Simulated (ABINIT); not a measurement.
BP (P6_3mc), treated twice.

The structure is hexagonal, space group P6_3mc (No. 186). Conventional cell: a = 3.188 Å, b = 3.188 Å, c = 5.290 Å, α = 90.00°, β = 90.00°, γ = 120.00°. Nearest to B lie 4 P at 1.96 to 1.98 Å. Nearest to P lie 4 B at 1.96 to 1.98 Å. Farther neighbours are not listed.

```
B P
1.0
     3.18832    0.00000    0.00000
    -1.59416    2.76116    0.00000
     0.00000    0.00000    5.29007
B P
2 2
Direct
  0.66667 0.33333 0.50041
  0.33333 0.66667 0.00041
  0.66667 0.33333 0.87459
  0.33333 0.66667 0.37459
```

The cell and positions are those that the Materials Project relaxed with its own functionals (PBE, PBE+U or r2SCAN), kept fixed. This is not the form that BP usually takes at ambient conditions.

The first (ABINIT, G0W0 on LDA, norm-conserving files, 6×6×4 mesh, 113 bands, screening to 125.2 eV, Godby-Needs plasmon pole) moved the gap on the mesh from 0.92 eV to 1.72 eV.

**Question.** What gap does the second give (ABINIT, G0W0 on LDA, norm-conserving files, 6×6×4 mesh, 175 bands, screening to 170.3 eV, Godby-Needs plasmon pole)?

1.80 eV, that is +0.08 eV from the first. More bands and a higher cutoff deepen the correlation part, unequally for the two edges.

The 6×6×4 mesh is coarse for this cell, which bears on the long-range parts of exchange and screening.

Measured cost of this study's runs, whether or not they are used above (ABINIT, LDA, BP, 4 atoms, k-mesh 6×6×4, cutoff 34 Ha), all on 8 MPI ranks of Arm Neoverse V1, shared host:

| run | bands | screening cutoff | frequencies | wall time |
| --- | --- | --- | --- | --- |
| SCF | – | – | – | 4.6 s |
| states at fixed density | 861 | – | – | 68 s |
| screening | 113 | 4.6 Ha | plasmon pole | 47 s |
| G0W0 self-energy | 113 | 4.6 Ha | plasmon pole | 13 s |
| screening | 175 | 6.3 Ha | plasmon pole | 95 s |
| G0W0 self-energy | 175 | 6.3 Ha | plasmon pole | 48 s |

Each time is that of one step. Some steps read the files of earlier runs, which need not all be listed here.

[Paths, hosts, dates, memory and timing lines, banners, echoed tables and standing remarks are left out of the program output.]

[Logs are printed without paths, hosts, clocks, repeated set-up lines and the standing remarks that a program may print on its own settings, such as how far it seeks lower states.]

[Runs of the session that timed out or met a known fault of the program may be left out.]

[Hosts, paths, dates, database ids (printed as entryN), source tags and the programs' standing remarks are cut or masked in the printed files.]

[G0W0 gaps are taken among the corrected bands and points alone; a level outside them can change the order at an edge.]

[Where the unnamed code stands beside ABINIT at settings called matched, ABINIT's density can come from a denser mesh and the files from another edition; pairs whose starting gaps differed by over 0.03 eV were left out, so agreement reads better than it is.]
